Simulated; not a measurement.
# SrO (Fm-3m): C_O, q = −2

Wanted: the geometry of C_O at charge −2 in SrO (Fm-3m), and the states that it brings. We take a cell of 54 host atoms with 1 O taken out and 1 C put in.

Calculated with an electronic-structure code; plane-wave PAW DFT, r2SCAN; relaxation and single points of a defect supercell at fixed charge in a uniform background.

## 1. The structure

The cell holds 54 atoms: 27 Sr, 26 O and 1 C. Cell: a = 10.947 Å, b = 10.947 Å, c = 10.947 Å, α = 60.0°, β = 60.0°, γ = 60.0°. It derives from SrO (space group Fm-3m). Nearest the centre at fractional (0.667, 0.667, 0.333): C52 at 0.00 Å, Sr27 at 2.58 Å, Sr33 at 2.58 Å, Sr31 at 2.58 Å, Sr43 at 2.58 Å, Sr45 at 2.58 Å, Sr49 at 2.58 Å, O46 at 3.65 Å. The cell carries charge −2.

Screening for the image-charge correction: ε∞ = 3.86, ε0 = 21.43, computed on the host (DFPT, PBEsol, on the r2SCAN cell), and a cell off the functional's own equilibrium shifts the ionic part.

The cell's shortest repeat is 10.9 Å.

## 2. Relaxation, r2SCAN

Each atom starts 0.05 Å or so off its site in a random direction: a symmetric start keeps its symmetry, and would miss off-centre moves and Jahn–Teller distortions. Forces are taken at one point at (¼, ¼, ¼). The cell holds 2 electrons more than the neutral one, with a uniform background that keeps it neutral on the whole.

qm2.relax/input.yaml reads:

```yaml
crystal:
  lattice:
    - [0.0, 7.74040792, 7.74040792]
    - [7.74040792, 0.0, 7.74040792]
    - [7.74040792, 7.74040792, 0.0]
  atoms:
    - { symbol: Sr, position: [0.16666667, 0.16666667, 0.16666667] }
    - { symbol: O, position: [0.0, 0.0, 0.0] }
    - { symbol: Sr, position: [0.16666667, 0.16666667, 0.5] }
    - { symbol: O, position: [0.0, 0.0, 0.33333333] }
    - { symbol: Sr, position: [0.16666667, 0.16666667, 0.83333333] }
    - { symbol: O, position: [0.0, 0.0, 0.66666667] }
    - { symbol: Sr, position: [0.16666667, 0.5, 0.16666667] }
    - { symbol: O, position: [0.0, 0.33333333, 0.0] }
    - { symbol: Sr, position: [0.16666667, 0.5, 0.5] }
    - { symbol: O, position: [0.0, 0.33333333, 0.33333333] }
    - { symbol: Sr, position: [0.16666667, 0.5, 0.83333333] }
    - { symbol: O, position: [0.0, 0.33333333, 0.66666667] }
    - { symbol: Sr, position: [0.16666667, 0.83333333, 0.16666667] }
    - { symbol: O, position: [0.0, 0.66666667, 0.0] }
    - { symbol: Sr, position: [0.16666667, 0.83333333, 0.5] }
    - { symbol: O, position: [0.0, 0.66666667, 0.33333333] }
    - { symbol: Sr, position: [0.16666667, 0.83333333, 0.83333333] }
    - { symbol: O, position: [0.0, 0.66666667, 0.66666667] }
    - { symbol: Sr, position: [0.5, 0.16666667, 0.16666667] }
    - { symbol: O, position: [0.33333333, 0.0, 0.0] }
    - { symbol: Sr, position: [0.5, 0.16666667, 0.5] }
    - { symbol: O, position: [0.33333333, 0.0, 0.33333333] }
    - { symbol: Sr, position: [0.5, 0.16666667, 0.83333333] }
    - { symbol: O, position: [0.33333333, 0.0, 0.66666667] }
    - { symbol: Sr, position: [0.5, 0.5, 0.16666667] }
    - { symbol: O, position: [0.33333333, 0.33333333, 0.0] }
    - { symbol: Sr, position: [0.5, 0.5, 0.5] }
    - { symbol: O, position: [0.33333333, 0.33333333, 0.33333333] }
    - { symbol: Sr, position: [0.5, 0.5, 0.83333333] }
    - { symbol: O, position: [0.33333333, 0.33333333, 0.66666667] }
    - { symbol: Sr, position: [0.5, 0.83333333, 0.16666667] }
    - { symbol: O, position: [0.33333333, 0.66666667, 0.0] }
    - { symbol: Sr, position: [0.5, 0.83333333, 0.5] }
    - { symbol: O, position: [0.33333333, 0.66666667, 0.33333333] }
    - { symbol: Sr, position: [0.5, 0.83333333, 0.83333333] }
    - { symbol: O, position: [0.33333333, 0.66666667, 0.66666667] }
    - { symbol: Sr, position: [0.83333333, 0.16666667, 0.16666667] }
    - { symbol: O, position: [0.66666667, 0.0, 0.0] }
    - { symbol: Sr, position: [0.83333333, 0.16666667, 0.5] }
    - { symbol: O, position: [0.66666667, 0.0, 0.33333333] }
    - { symbol: Sr, position: [0.83333333, 0.16666667, 0.83333333] }
    - { symbol: O, position: [0.66666667, 0.0, 0.66666667] }
    - { symbol: Sr, position: [0.83333333, 0.5, 0.16666667] }
    - { symbol: O, position: [0.66666667, 0.33333333, 0.0] }
    - { symbol: Sr, position: [0.83333333, 0.5, 0.5] }
    - { symbol: O, position: [0.66666667, 0.33333333, 0.33333333] }
    - { symbol: Sr, position: [0.83333333, 0.5, 0.83333333] }
    - { symbol: O, position: [0.66666667, 0.33333333, 0.66666667] }
    - { symbol: Sr, position: [0.83333333, 0.83333333, 0.16666667] }
    - { symbol: O, position: [0.66666667, 0.66666667, 0.0] }
    - { symbol: Sr, position: [0.83333333, 0.83333333, 0.5] }
    - { symbol: C, position: [0.66666667, 0.66666667, 0.33333333] }
    - { symbol: Sr, position: [0.83333333, 0.83333333, 0.83333333] }
    - { symbol: O, position: [0.66666667, 0.66666667, 0.66666667] }
  host:
    repeats: [3, 3, 3]
    atoms:
      - { symbol: Sr, position: [0.5, 0.5, 0.5] }
      - { symbol: O, position: [0.0, 0.0, 0.0] }
total_charge: -2
basis:
  ecutwfc: 500
  xc_grid: 2
hamiltonian:
  xc: r2scan
  pseudopotentials: { kind: paw, paw: { folder: soft_1 } }
kpoints:
  mp_grid: { grid: [1, 1, 1], shift: [0.25, 0.25, 0.25] }
scf:
  occupations: { method: fixed }
  max_iter: 80
output:
  forces: true
  charged_corrections:
    epsilon: 3.86
    static_epsilon: 21.43
    defect_position: [0.666667, 0.666667, 0.333333]
relax:
  f_tol: 0.02
  max_steps: 80
  random_displacement: { amplitude: 0.05, seed: 2883 }
checkpoint:
  write: "../qm2.relax.run"
  compress: false
  write_wavefunctions: true
  write_every: 100000
```

Launch:

```sh
dft run input.yaml --threads 4 --pin off --max-ram 15073MiB --backend cpu --events-out ev --progress --plain --runs-dir out
```

Numbers of over 12 decimals in the logs are rounded to 6 here.

Output:

```text
[... repeated set-up lines and file paths are left out, and long positions are rounded to six places ...]
Engine: dft, x86_64-unknown-linux-gnu
Pseudopotentials: kind: paw
Pseudopotential: Sr, paw, valence charge 10, recommended cutoff 500 eV (meta_gga), soft_1/Sr.paw
Pseudopotential: O, paw, valence charge 6, recommended cutoff 500 eV (meta_gga), soft_1/O.paw
Pseudopotential: C, paw, valence charge 4, recommended cutoff 500 eV (meta_gga), soft_1/C.paw
Functional definition: r2SCAN
  parameter k0 = 0.174
  parameter k1 = 0.065
  parameter a1 = 4.9479
  exchange = r2scan_x(k0 = k0, k1 = k1, a1 = a1)
  correlation = r2scan_c
Crystal: 54 atoms, lattice volume = 927.516 Å³
Basis set: ecut = 500 eV, 23505 PW (Γ), exchange–correlation on 160×160×160 points (8 copies of the dense FFT grid, shifted against one another)
Bands: 270, of which v1, the nominal top of the filled ones, is band 216 counted from 1 (215 counted from 0)
Symmetry: 1 space group operations
k-points: 1
Non-local potential: Sr, projectors of the file, l = 0: 3, l = 1: 2, l = 2: 2
Non-local potential: O, projectors of the file, l = 0: 2, l = 1: 2, l = 2: 1
Non-local potential: C, projectors of the file, l = 0: 2, l = 1: 2, l = 2: 1
PAW form: soft (Blöchl's): semilocal exchange-correlation on the pseudo side does not see the compensation charge
PAW frozen core: Sr, regenerated for the run's functional (the file was generated under x = pbe(κ = 0.804, μ = 0.219515), c = pbe(β = 0.066725))
PAW frozen core: O, regenerated for the run's functional (the file was generated under x = pbe(κ = 0.804, μ = 0.219515), c = pbe(β = 0.066725))
PAW frozen core: C, regenerated for the run's functional (the file was generated under x = pbe(κ = 0.804, μ = 0.219515), c = pbe(β = 0.066725))
PAW one-centre angular grid: Sr, 302 points (default); XC on 160 Gauss nodes
PAW one-centre angular grid: O, 302 points (default); XC on 160 Gauss nodes
PAW one-centre angular grid: C, 302 points (default); XC on 219 of its mesh's 2255 points in the sphere
Initial density: superposition of atomic densities (chi_scale 0.1, normalization cell, long waves kept (reshape's long-wave potential 0.22 eV rms))
Initial wavefunctions: pseudopotential atomic-orbital guess
Functional: x = r2scan, c = r2scan; τ floored in thin density (d = 2e-4 eV/Å³)
SCF iter   1: F=—  HF=-111097.856320 eV  |F-HF|=—  |Δ(HF+E_count)|=         —  Δρ=9.05e-2  dr2=9.33e1  dr2_τ=3.03e0  ethr=3.10e-3  ⟨swp⟩=7.0  Hψ=951  notcnv=0  defer=54
preconditioner: auto → Resta (q_TF=auto, 2.402 Å⁻¹)  ε∞=3.2  [insulator: Δε(μ)=2.657 eV  Ē_g=15.988 eV  n_scr=228 (ndim 8)  ℏωp=23.7 eV  f_vac=0.000  ε∞_Penn≈3.2]
SCF iter   2: F=—  HF=-111085.884616 eV  |F-HF|=—  |Δ(HF+E_count)|=    1.20e1  Δρ=3.58e-2  dr2=1.47e1  dr2_τ=2.76e0  ethr=3.10e-3  ⟨swp⟩=6.0  Hψ=570  notcnv=0  defer=54
SCF iter   3: F=—  HF=-111084.978789 eV  |F-HF|=—  |Δ(HF+E_count)|=   9.06e-1  Δρ=1.67e-2  dr2=3.38e0  dr2_τ=1.43e-1  ethr=3.10e-3  ⟨swp⟩=6.0  Hψ=381  notcnv=0  defer=52
SCF iter   4: F=—  HF=-111085.704393 eV  |F-HF|=—  |Δ(HF+E_count)|=   7.26e-1  Δρ=4.99e-3  dr2=3.86e-1  dr2_τ=4.89e-2  ethr=7.83e-4  ⟨swp⟩=7.0  Hψ=400  notcnv=0  defer=52
SCF iter   5: F=—  HF=-111085.745153 eV  |F-HF|=—  |Δ(HF+E_count)|=   4.08e-2  Δρ=3.29e-3  dr2=3.16e-1  dr2_τ=1.06e-2  ethr=8.95e-5  ⟨swp⟩=7.0  Hψ=325  notcnv=0  defer=52
SCF iter   6: F=—  HF=-111085.721729 eV  |F-HF|=—  |Δ(HF+E_count)|=   2.34e-2  Δρ=8.36e-4  dr2=7.55e-3  dr2_τ=1.64e-3  ethr=7.31e-5  ⟨swp⟩=3.0  Hψ=377  notcnv=0  defer=52
SCF iter   7: F=—  HF=-111085.725541 eV  |F-HF|=—  |Δ(HF+E_count)|=   3.81e-3  Δρ=5.45e-4  dr2=6.06e-3  dr2_τ=1.65e-4  ethr=1.75e-6  ⟨swp⟩=4.0  Hψ=362  notcnv=0  defer=52
SCF iter   8: F=—  HF=-111085.725645 eV  |F-HF|=—  |Δ(HF+E_count)|=   1.05e-4  Δρ=3.42e-4  dr2=4.07e-3  dr2_τ=6.13e-5  ethr=1.40e-6  ⟨swp⟩=2.0  Hψ=272  notcnv=0  defer=52
SCF iter   9: F=—  HF=-111085.725192 eV  |F-HF|=—  |Δ(HF+E_count)|=   4.53e-4  Δρ=1.11e-4  dr2=5.18e-4  dr2_τ=3.53e-6  ethr=9.43e-7  ⟨swp⟩=3.0  Hψ=307  notcnv=0  defer=52
SCF iter  10: F=-111085.725135 eV  HF=-111085.725136 eV  |F-HF|=1.09e-6  |Δ(HF+E_count)|=   5.60e-5  Δρ=2.02e-5  dr2=3.22e-6  dr2_τ=3.14e-7  ethr=2.31e-9  ⟨swp⟩=11.0  Hψ=1669  notcnv=0
SCF 1 converged in 10 iterations: F = -111085.725135 eV  dr2 = 3.22e-6
  greatest PAW one-centre occupation: 0.989 electrons in one spin orbital (limit 2), on the Sr atom at site 32 (counted from 0), in its partial waves of l = 0
relax step   1: F+E_penalty+E_count = -111085.72513502 eV  Δ(F+E_penalty+E_count) = +0.000e0 eV  max|allowed force component| = 1.222e0 eV/Å  Δτ_max = 0.0000 Å  (10 SCF iters, dr2 threshold 1.00e-5 eV, accepted)
[... the SCF cycles and remarks between the steps are left out from here to the last step ...]
relax step   2: F+E_penalty+E_count = -111085.53588638 eV  Δ(F+E_penalty+E_count) = +1.892e-1 eV  max|allowed force component| = 1.983e0 eV/Å  Δτ_max = 0.1948 Å  (7 SCF iters, dr2 threshold 9.33e-5 eV, rejected (line search))
relax step   3: F+E_penalty+E_count = -111086.65893441 eV  Δ(F+E_penalty+E_count) = -9.338e-1 eV  max|allowed force component| = 3.246e-1 eV/Å  Δτ_max = 0.0974 Å  (10 SCF iters, accepted)
relax step   4: F+E_penalty+E_count = -111086.74346757 eV  Δ(F+E_penalty+E_count) = -8.453e-2 eV  max|allowed force component| = 2.235e-2 eV/Å  Δτ_max = 0.0411 Å  (6 SCF iters, dr2 threshold 6.59e-6 eV, accepted)
relax step   5: F+E_penalty+E_count = -111086.74217078 eV  Δ(F+E_penalty+E_count) = +1.297e-3 eV  max|allowed force component| = 6.068e-2 eV/Å  Δτ_max = 0.0147 Å  (6 SCF iters, rejected (line search))
SCF iter   1: F=—  HF=-111086.733749 eV  |F-HF|=—  |Δ(HF+E_count)|=         —  Δρ=4.52e-4  dr2=1.82e-3  dr2_τ=2.43e-2  ethr=4.37e-6  ⟨swp⟩=6.0  Hψ=687  notcnv=0  defer=52
SCF iter   2: F=—  HF=-111086.742087 eV  |F-HF|=—  |Δ(HF+E_count)|=   8.34e-3  Δρ=2.25e-4  dr2=3.95e-4  dr2_τ=3.05e-5  ethr=4.21e-7  ⟨swp⟩=2.0  Hψ=506  notcnv=0  defer=52
SCF iter   3: F=—  HF=-111086.742000 eV  |F-HF|=—  |Δ(HF+E_count)|=   8.74e-5  Δρ=1.09e-4  dr2=9.11e-5  dr2_τ=1.29e-5  ethr=9.14e-8  ⟨swp⟩=2.0  Hψ=404  notcnv=0  defer=51
SCF iter   4: F=—  HF=-111086.743732 eV  |F-HF|=—  |Δ(HF+E_count)|=   1.73e-3  Δρ=2.82e-5  dr2=5.02e-6  dr2_τ=6.83e-7  ethr=2.11e-8  ⟨swp⟩=2.0  Hψ=405  notcnv=0  defer=50
SCF iter   5: F=—  HF=-111086.743736 eV  |F-HF|=—  |Δ(HF+E_count)|=   4.01e-6  Δρ=4.49e-6  dr2=1.91e-7  dr2_τ=4.49e-8  ethr=1.16e-9  ⟨swp⟩=2.0  Hψ=439  notcnv=0  defer=50
SCF iter   6: F=-111086.743736 eV  HF=-111086.743736 eV  |F-HF|=3.89e-9  |Δ(HF+E_count)|=   2.82e-7  Δρ=2.00e-6  dr2=3.44e-8  dr2_τ=3.07e-9  ethr=2.31e-11  ⟨swp⟩=6.0  Hψ=985  notcnv=0
SCF 6 converged in 6 iterations: F = -111086.743736 eV  dr2 = 3.44e-8
relax step   6: F+E_penalty+E_count = -111086.74373647 eV  Δ(F+E_penalty+E_count) = -2.689e-4 eV  max|allowed force component| = 1.539e-2 eV/Å  Δτ_max = 0.0045 Å  (6 SCF iters, accepted)
NSCF: frozen V_eff on 1 k-points
the band table was solved once a step of the walk had ended and its energy, with any forces and stress, was formed, with the checks that follow a solve (1409 applications of the Hamiltonian). They found nothing against the state; [...]
iter 1 solved again at ethr=8.00e-12 eV; its pass at ethr=3.10e-3 eV (dr2=3.46e-8 eV) is discarded
SCF iter   1: F=—  HF=-111086.743736 eV  |F-HF|=—  |Δ(HF+E_count)|=         —  Δρ=2.00e-6  dr2=3.44e-8  dr2_τ=3.06e-9  ethr=8.00e-12  ⟨swp⟩=1.0  Hψ=751  notcnv=0
SCF iter   2: F=-111086.743736 eV  HF=-111086.743736 eV  |F-HF|=3.19e-9  |Δ(HF+E_count)|=   6.94e-9  Δρ=1.04e-6  dr2=7.03e-9  dr2_τ=1.07e-9  ethr=7.96e-12  ⟨swp⟩=5.0  Hψ=749  notcnv=0
SCF 7 converged in 2 iterations: F = -111086.743736 eV  dr2 = 7.03e-9
NSCF: frozen V_eff on 1 k-points
the band table was solved once a step of the walk had ended and its energy, with any forces and stress, was formed, with the checks that follow a solve (970 applications of the Hamiltonian). They found nothing against the state; [...]
SCF converged after 2 iterations
Free energy (F): -111086.743736 eV
Harris-Foulkes:  -111086.743736 eV  (|F-HF|=3.19e-9)
Internal energy: -111086.743736 eV  (E = F + TS)
E sigma→0 (E₀):  -111086.743736 eV
Fermi energy:    10.597334 eV
--- Per-component energies (eV) ---
  E_band       = -1893.078023
  E_kinetic    = 10905.792569
  E_local      = -23754.010441  (includes V_loc(G=0)·N_el)
  E_nonlocal   = 7653.862562
  E_hartree    = 6327.533548
  E_xc         = -6423.031860
  E_vxc        = -7435.196041  (∫ρ·V_xc dr)
  E_paw        = -77599.349603  (= ΣΔE_a)
  E_vpaw       = -2343.019870  (= ΣTr[D̂ρ^β])
  E_aug_tail   = 0.007050  (compensation charges beyond the density's cutoff)
  E_vtau       = 424.417740  (kinetic-family band-sum trace: ∫τ·v_τ [+ j·A + Jᵃ·Aᵃ] dr)
  E_ewald      = -28192.749342
  E_core_change = -4.798221  (= ΣΔE_core)
  E_smearing   = -0.000000  (= −TS)
  E_closure    = 0.000000  (closes the sum)
  E_deformation_potential = -37.214134  (in the stress; not in F)
  Σ components = -111086.743736   (vs F -111086.743736, Δ=0.00e0)
--- Forces (eV/Å), atoms counted from 1 ---
  atom   1  Sr     0.00610958     0.00621961    -0.00089680
  atom   2  O     -0.00704501     0.00227297     0.01388180
  [... 24 atoms left out ...]
  atom  27  Sr    -0.00014127     0.00060503     0.00935237
  [... 3 atoms left out ...]
  atom  31  Sr    -0.00027437     0.00796604     0.00061149
  [... 1 atom left out ...]
  atom  33  Sr    -0.00683728     0.00087679     0.00251301
  [... 2 atoms left out ...]
  atom  36  O      0.00316615    -0.00765870    -0.00501187
  [... 6 atoms left out ...]
  atom  43  Sr     0.00678948     0.00063816     0.00058116
  [... 1 atom left out ...]
  atom  45  Sr    -0.00035946    -0.00598936     0.00121219
  [... 2 atoms left out ...]
  atom  48  O     -0.00158886     0.00364537    -0.00940852
  atom  49  Sr    -0.00013803     0.00093703    -0.00439974
  [... 2 atoms left out ...]
  atom  52  C      0.00095755    -0.00250122    -0.00392632
  [... 1 atom left out ...]
  atom  54  O      0.00448350     0.00465871     0.00163697
  max |Σ_I F_I| component: 1.81e-2 eV/Å
--- Charged-cell corrections in eV (Makov–Payne, q = -2.000 e, ε = 21.430) ---
  F (periodic)     = -111086.743736  (uncorrected; the corrections below are reported, never added to it)
  E_corr1          = +0.398008  (monopole, q²α_M/2εL)
  F Makov-Payne    = -111086.345728  (F + E_corr1; no measured alignment; for a localised charge, not one spread in a band: unchecked)
  no potential alignment in this run, which stands beside a crystal: run the host's input off dft write-host-input, and read the two finished runs by dft place-levels (neither reads a slab, a wire or a sheet, whose cell leaves a vacuum)
--- Band table (eV) ---
  k-point 0: bands = ["-26.0007", "-25.9803", "-25.9487", "-25.9458", [... 262 left out ...] "15.4642", "15.4721", "15.4727", "15.7842"]
--- Relaxed structure (6 steps of the walk, 4 accepted, 0 SCFs on fresh bases) ---
  F+E_penalty+E_count = -111086.74373647 eV   max|allowed force component| = 1.539e-2 eV/Å
  atoms:
    - { symbol: Sr, position: [0.166140, 0.166995, 0.165926] }
    - { symbol: O, position: [0.002230, 0.003232, -0.002920] }
    [... 24 atoms left out ...]
    - { symbol: Sr, position: [0.500230, 0.501023, 0.499371] }
    [... 3 atoms left out ...]
    - { symbol: Sr, position: [0.500222, 0.833378, 0.167051] }
    [... 1 atom left out ...]
    - { symbol: Sr, position: [0.499862, 0.833003, 0.499018] }
    [... 2 atoms left out ...]
    - { symbol: O, position: [0.324862, 0.666929, 0.674554] }
    [... 6 atoms left out ...]
    - { symbol: Sr, position: [0.832530, 0.501049, 0.167049] }
    [... 1 atom left out ...]
    - { symbol: Sr, position: [0.832202, 0.500679, 0.499016] }
    [... 2 atoms left out ...]
    - { symbol: O, position: [0.666218, 0.325661, 0.674446] }
    - { symbol: Sr, position: [0.832157, 0.833034, 0.166689] }
    [... 2 atoms left out ...]
    - { symbol: C, position: [0.666230, 0.667034, 0.333037] }
    [... 1 atom left out ...]
    - { symbol: O, position: [0.666114, 0.666973, 0.674282] }
```

Run time: 96 s. Hardware: 4 threads of Intel Xeon Platinum 8223CL at 3.00GHz (Skylake/Cascade Lake), shared host; peak memory 2.3 GiB.

Relaxation path:

```csv
step,energy less that of the first step (eV),largest force component (eV/Å)
1,0.0000,1.2221
2,0.1892,1.9831
3,-0.9338,0.3246
4,-1.0183,0.0224
5,-1.0170,0.0607
6,-1.0186,0.0154
```

Relaxation steps 2, 5 were tried and not accepted.

The atoms that moved most (Å, from the sites as typed, ahead of the random displacement, the mean shift of all atoms taken out):

```csv
atom,dx,dy,dz,length
O14,-0.063,0.000,0.063,0.089
O36,0.063,0.001,-0.063,0.089
O22,0.063,-0.063,0.001,0.089
O10,-0.062,0.063,0.000,0.088
O48,0.000,0.063,-0.062,0.088
O38,0.000,-0.062,0.063,0.088
O34,0.000,-0.062,-0.061,0.087
O16,-0.001,0.061,0.061,0.086
```

The largest force component ends at 0.0154 eV/Å, within the tolerance of 0.02 eV/Å. The energy fell by 1.02 eV, counted from the randomly displaced start.

Neighbours of C52 at the end:

```csv
atom,distance (Å)
Sr49,2.569
Sr45,2.569
Sr33,2.569
Sr43,2.570
Sr31,2.570
Sr27,2.570
O46,3.734
O54,3.734
O16,3.735
O40,3.735
O50,3.735
O34,3.736
O38,3.737
O48,3.737
O10,3.737
O22,3.737
```

(Part 1 of 2 ends here.)

[Logs are printed without paths, hosts, clocks, repeated set-up lines and the standing remarks that a program may print on its own settings, such as how far it seeks lower states.]

[Hosts, paths, dates, database ids (printed as entryN), source tags and the programs' standing remarks are cut or masked in the printed files.]

[A defect's name tells the site on which it was built; relaxed atoms can leave that site.]

[For some hosts the program warned that the k-mesh of the response run may be too coarse for force constants and the static dielectric constant; such warnings are not shown here.]
